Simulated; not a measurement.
# S_i (6-fold void) in SrAl2S4 (Cccm): charge-transition levels and formation energies

Aim: at which Fermi levels does S_i (6-fold void) in SrAl2S4 (Cccm) change its charge? The model is a cell of 56 host atoms with 1 S put in.

Program: an electronic-structure code. Level of theory: place-levels on PBEsol runs: charge-transition levels and formation energies with image-charge correction and potential alignment at the atomic sites. Results are calculated unless marked as measured.

### Step 1. The starting structure

The cell holds 57 atoms: 8 Sr, 16 Al and 33 S. Cell: a = 14.695 Å, b = 11.978 Å, c = 11.937 Å, α = 75.8°, β = 52.2°, γ = 52.0°. It derives from SrAl2S4 (space group Cccm). Nearest the centre at fractional (0.111, 0.111, 0.889): S57 at 0.00 Å, S30 at 2.94 Å, S27 at 2.94 Å, Sr3 at 2.97 Å, Sr2 at 2.97 Å, S46 at 3.04 Å, S45 at 3.04 Å, S44 at 3.21 Å.

Known beforehand: the electronic dielectric constant, (5.15, 4.65, 4.64), and the static one, (9.32, 8.46, 7.92), from a response run on this crystal (DFPT, PBEsol) at that run's own cell.

The cell's shortest repeat is 11.8 Å.

### Step 2. What was run first

A transition level is the Fermi level at which two charge states cost the same, so each charge needs its own total energy, at its own relaxed structure.

Random displacements of about 0.05 Å break the site symmetry at the start, so that the relaxation can reach a distorted minimum if there is one. Forces are taken at one point at (¼, ¼, ¼). The cell holds 2 electrons more than the neutral one, with a uniform background that keeps it neutral on the whole.

The sampling was tested on the host first: at the k-points planned (1x1x1 shifted 0.25 0.25 0.25) its energy lies 0.001 eV an atom from the dense-mesh value, under the bound of 0.02 eV set for this test; that bounds the host's error, not the defect's.

One state's input; the others differ in charge, spin, start and seed, and in occupations where the table says so.

qm2.relax/input.yaml reads:

```yaml
crystal:
  lattice:
    - [0.0, 10.36681709, 10.41477452]
    - [5.91708563, 0.0, 10.41477452]
    - [5.91708563, 10.36681709, 0.0]
  atoms:
    - { symbol: Sr, position: [0.375, 0.875, 0.125] }
    - { symbol: Sr, position: [0.375, 0.875, 0.625] }
    - { symbol: Sr, position: [0.875, 0.375, 0.125] }
[... 5 atom lines left out ...]
    - { symbol: Al, position: [0.11860939, 0.88139061, 0.11981368] }
    - { symbol: Al, position: [0.11860939, 0.88139061, 0.61981368] }
    - { symbol: Al, position: [0.61860939, 0.38139061, 0.11981368] }
[... 2 atom lines left out ...]
    - { symbol: Al, position: [0.38139061, 0.61860939, 0.88018632] }
    - { symbol: Al, position: [0.88139061, 0.11860939, 0.38018632] }
    - { symbol: Al, position: [0.88139061, 0.11860939, 0.88018632] }
[... 1 atom line left out ...]
    - { symbol: Al, position: [0.36981368, 0.13018632, 0.86860939] }
[... 3 atom lines left out ...]
    - { symbol: Al, position: [0.13018632, 0.36981368, 0.63139061] }
[... 1 atom line left out ...]
    - { symbol: Al, position: [0.63018632, 0.86981368, 0.63139061] }
[... 2 atom lines left out ...]
    - { symbol: S, position: [0.82363615, 0.17636385, 0.09106717] }
[... 2 atom lines left out ...]
    - { symbol: S, position: [0.17636385, 0.82363615, 0.90893283] }
[... 3 atom lines left out ...]
    - { symbol: S, position: [0.34106717, 0.15893283, 0.57363615] }
[... 3 atom lines left out ...]
    - { symbol: S, position: [0.15893283, 0.34106717, 0.92636385] }
[... 3 atom lines left out ...]
    - { symbol: S, position: [0.41743096, 0.91743096, 0.83256904] }
[... 1 atom line left out ...]
    - { symbol: S, position: [0.91743096, 0.41743096, 0.83256904] }
    - { symbol: S, position: [0.08256904, 0.08256904, 0.16743096] }
    - { symbol: S, position: [0.08256904, 0.08256904, 0.66743096] }
[... 10 atom lines left out ...]
    - { symbol: S, position: [0.110877, 0.110877, 0.889123] }
  host:
    repeats: [1, 1, 1]
    atoms:
      - { symbol: Sr, position: [0.375, 0.875, 0.125] }
      - { symbol: Sr, position: [0.375, 0.875, 0.625] }
      # ... 54 more atoms of the perfect host
total_charge: -2
basis:
  ecutwfc: 420
  xc_grid: 2
hamiltonian:
  xc: pbesol
kpoints:
  mp_grid: { grid: [1, 1, 1], shift: [0.25, 0.25, 0.25] }
scf:
  occupations: { method: fixed }
  max_iter: 100
output:
  forces: true
  charged_corrections:
    epsilon: [5.15, 4.65, 4.64]
    static_epsilon: [9.32, 8.46, 7.92]
    defect_position: [0.110877, 0.110877, 0.889123]
relax:
  f_tol: 0.02
  max_steps: 80
  random_displacement: { amplitude: 0.05, seed: 674 }
checkpoint:
  write: "../qm2.relax.run"
  compress: false
  write_wavefunctions: true
  write_every: 100000
```

Run with:

```bash
$ dft run input.yaml --threads 4 --pin off --max-ram 7536MiB --backend cpu --events-out ev --progress --plain --runs-dir out
```

The relaxed structure is kept and the sampling changed to a 2×2×2 shifted mesh.

The run of this state that the levels use, under PBEsol:

qm2.point/input.yaml reads:

```yaml
crystal:
  checkpoint: "../qm2.relax.run"
  host: checkpoint
total_charge: -2
basis:
  ecutwfc: 420
  xc_grid: 2
hamiltonian:
  xc: pbesol
kpoints:
  mp_grid: { grid: [2, 2, 2], shift: [0.5, 0.5, 0.5] }
scf:
  occupations: { method: fermi_dirac, width: 0.01 }
  max_iter: 100
output:
  forces: true
  eigenvalues: true
  charged_corrections:
    epsilon: [5.15, 4.65, 4.64]
    static_epsilon: [9.32, 8.46, 7.92]
    defect_position: [0.110877, 0.110877, 0.889123]
  eigenstates: { localisation: true }
  populations: true
  band_densities: [{ bands: [v1, v1] }, { bands: [c1, c1] }]
  write_density: true
  write_potential: true
  volumetric_format: npy
  elf: true
checkpoint:
  read: "../qm2.relax.run"
  write: "../qm2.point.run"
  compress: false
  write_wavefunctions: false
  write_every: 100000
```

Relaxations under PBEsol at one point at (¼, ¼, ¼); times on 4 threads of Arm Neoverse V1, shared host:

| charge | moment (μB) | occupations | outcome | steps | largest displacement against the far atoms (Å) | time |
| --- | --- | --- | --- | --- | --- | --- |
| −2 | 0 | fixed | converged | 12 | 0.68 | 1.9 min |
| −1 | 1 | fixed | converged | 7 | 0.31 | 3.3 min |
| 0 | 0 | fixed | converged | 33 | 2.04 | 5.5 min |
| +1 | 1 | fixed | converged | 14 | 1.32 | 6.4 min |

Single points under PBEsol at a 2×2×2 shifted mesh; times on 4 threads of Arm Neoverse V1, shared host:

| charge | moment (μB) | occupations | outcome | time |
| --- | --- | --- | --- | --- |
| −2 | 0 | fermi-dirac | converged | 80 s |
| −1 | 1 | fermi-dirac | converged | 3.5 min |
| 0 | 0 | fermi-dirac | converged | 78 s |
| +1 | 1 | fermi-dirac | converged | 2.5 min |

Distances (Å) from S57 to the nearest atoms after relaxation with PBEsol:

| charge | moment (μB) | 1. | 2. | 3. | 4. | 5. | 6. |
| --- | --- | --- | --- | --- | --- | --- | --- |
| −2 | 0 | Al 2.40 | Al 2.40 | Sr 2.90 | Sr 2.90 | S 3.02 | S 3.03 |
| −1 | 1 | Sr 2.79 | Sr 2.79 | S 3.20 | S 3.20 | S 3.22 | S 3.23 |
| 0 | 0 | S 2.09 | Al 2.25 | Sr 2.95 | Al 3.13 | S 3.13 | S 3.37 |
| +1 | 1 | S 2.06 | Sr 2.83 | S 2.90 | S 3.09 | Al 3.31 | S 3.38 |

### Step 3. Levels against the band edges, PBEsol

A charged cell interacts with its images and the background, and its potential has another zero than the host's. place-levels removes the first by a point-charge model, screened by the static dielectric constant since the ions have relaxed around the charge, and the second by comparing potentials at atoms far from the defect.

The host is a run of the defect-free crystal in the same cutoffs, grids and k-points, so that basis and sampling errors cancel in part in the differences. Its band edges come from a run of the primitive cell that searches the zone for them. The host is run in a cell of 28 atoms on a matching mesh. Chemical potentials are energies per atom of S (S12 rings, Pnnm, not the stable S8 form), run with the same functional and cutoff.

levels.point.yaml reads:

```yaml
host:
  run: host.point.run
  levels_from: { run: edges.point.run }
states: [qm2.point.run, qm1_M1.point.run, q0.point.run, qp1_M1.point.run]
geometry_from:
  qm2.point.run: qm2.relax.run
  qm1_M1.point.run: qm1_M1.relax.run
  q0.point.run: q0.relax.run
  qp1_M1.point.run: qp1_M1.relax.run
  host.point.run: host.relax.run
chemical_potentials:
  S:
    energy: -884.879081
    dataset: "<sha256 of the dataset>"
epsilon: [5.15, 4.65, 4.64]
static_epsilon: [9.32, 8.46, 7.92]
vertical:
  - { from: qm2.point.run, to: qm2.point_neutral.run }
  - { from: qm1_M1.point.run, to: qm1_M1.point_neutral.run }
  - { from: qp1_M1.point.run, to: qp1_M1.point_neutral.run }
```

Run with:

```bash
$ dft place-levels levels.point.yaml -- --threads 4 --pin off --max-ram 7536MiB
```

Numbers of over 12 decimals in the logs are rounded to 6 here.

The log of the run:

```text
[... repeated set-up lines and file paths are left out, and long positions are rounded to six places ...]
(+1/0) 0.163 eV above the valence edge, 3.637 eV under the conduction edge
(0/-1) 2.807 eV above the valence edge, 0.993 eV under the conduction edge; not on the lower envelope
(-1/-2) 1.393 eV above the valence edge, 2.407 eV under the conduction edge; not on the lower envelope
(0/-2) 2.100 eV above the valence edge, 1.700 eV under the conduction edge: charges between them are lowest nowhere
formation energy of charge +1: +0.968 eV with the Fermi level at the valence edge
formation energy of charge 0: +1.131 eV with the Fermi level at the valence edge
formation energy of charge -1: +3.938 eV with the Fermi level at the valence edge
formation energy of charge -2: +5.331 eV with the Fermi level at the valence edge
vertical -2 to 0: no energy, since no alignment is typed
  the change from vertical[0].from (qm2.point.run) to vertical[0].to (qm2.point_neutral.run): by its potential at epsilon [5.15, 4.65, 4.64] it stands at 0.087 0.089 0.965, with an rms radius of about 4.0 Å (2.3 2.3 2.3 Å across the planes of the cell's [...]
vertical -1 to 0: no energy, since no alignment is typed
  the change from vertical[1].from (qm1_M1.point.run) to vertical[1].to (qm1_M1.point_neutral.run): by its potential at epsilon [5.15, 4.65, 4.64] it stands at 0.122 0.126 0.872, with an rms radius of about 2.6 Å (1.5 1.5 1.5 Å across the planes of the cell's [...]
vertical +1 to 0: no energy, since no alignment is typed
  the change from vertical[2].from (qp1_M1.point.run) to vertical[2].to (qp1_M1.point_neutral.run): by its potential at epsilon [5.15, 4.65, 4.64] it stands at 0.291 0.024 0.791, with an rms radius of about 2.0 Å (0.8 1.2 1.4 Å across the planes of the cell's [...]
  edges by pbesol of host.levels_from (edges.point.run), its mesh sampled to repeats of 31.24 Å (the valence edge +0.086 eV and the conduction edge -0.172 eV from those of the host's own run), gap 3.800 eV; the host is sampled to repeats of 23.87 Å
  the defect's cells are sampled to repeats of 23.87 Å, like sampling
  charge +1: -65618.1249 eV with its correction of +0.345 eV, at epsilon [9.32, 8.46, 7.92], aligned at sites: +0.1218 eV, mean over 14 atomic sites at or beyond 5.92 Å from the defect at [0.1109, 0.1109, 0.8891], with +0.005637 for the charge's moments and [...]
  charge 0: +0.000 eV for its dipole among its images, +0.000 omitted
  charge -1: -65606.2711 eV with its correction of +0.044 eV, at epsilon [9.32, 8.46, 7.92], aligned at sites: +0.1791 eV, mean over 14 atomic sites at or beyond 5.92 Å from the defect at [0.1109, 0.1109, 0.8891], with -0.000183 for the charge's moments and [...]
  charge -2: -65600.4357 eV with its correction of +0.357 eV, at epsilon [9.32, 8.46, 7.92], aligned at sites: +0.2682 eV, mean over 14 atomic sites at or beyond 5.92 Å from the defect at [0.1109, 0.1109, 0.8891], with +0.004324 for the charge's moments and [...]
  of states[3] (qp1_M1.point.run): the far atoms show a dipole or second moment of the defect's charge, for which the correction takes or leaves out 0.067 eV: further moments aren't read, and the relaxed atoms' own pattern can pass for one, so compare a [...]
  of states[2] (q0.point.run): its alignment with the host at atomic sites is doubtful: a part of the defect, S at [0.0784, 0.0963, 0.2533], stands 4.04 Å off the defect's place or the host's site by it, at or past 3.53 Å (0.6 of the 5.92 Å from which on the [...]
  of states[1] (qm1_M1.point.run): its displacements don't fall off away from the defect: farther atoms stand 0.013 Å off the host's places. [...]
  of states[0] (qm2.point.run): it parts from the run at its places by a charge that spreads by about 2.3 Å along one vector (1.6 Å or more is wide), by its potential at epsilon [5.15, 4.65, 4.64], taken for that of held ions (one typed too small widens it), [...]
  of vertical[0].from (qm2.point.run): it parts from the run at its places by a charge that spreads by about 2.3 Å along one vector (1.6 Å or more is wide), by its potential at epsilon [5.15, 4.65, 4.64], taken for that of held ions (one typed too small [...]
  vertical[0].to (qm2.point_neutral.run): levels filled in part (TS 0.014 eV): its energy is of no whole electron's
  of vertical[1].from (qm1_M1.point.run): its displacements don't fall off away from the defect: farther atoms stand 0.013 Å off the host's places. [...]
  vertical[1].to (qm1_M1.point_neutral.run): levels filled in part (TS 0.019 eV): its energy is of no whole electron's
  of vertical[1].to (qm1_M1.point_neutral.run): its displacements don't fall off away from the defect: farther atoms stand 0.013 Å off the host's places. [...]
  of vertical[2].from (qp1_M1.point.run): its displacements don't fall off away from the defect: farther atoms stand 0.055 Å off the host's places. [...]
  of vertical[2].to (qp1_M1.point_neutral.run): its displacements don't fall off away from the defect: farther atoms stand 0.055 Å off the host's places. [...]
```

The job ended after 0.42 s (4 threads of Arm Neoverse V1, shared host).

[end of part 1 of 2]

[Logs are printed without paths, hosts, clocks, repeated set-up lines and the standing remarks that a program may print on its own settings, such as how far it seeks lower states.]

[Hosts, paths, dates, database ids (printed as entryN), source tags and the programs' standing remarks are cut or masked in the printed files.]

[Where a table of states has a column of steps, it counts the stored structures, which are thinned; the runs took as many ionic steps or more.]

[A defect's name tells the site on which it was built; relaxed atoms can leave that site.]

[For some hosts the program warned that the k-mesh of the response run may be too coarse for force constants and the static dielectric constant; such warnings are not shown here.]
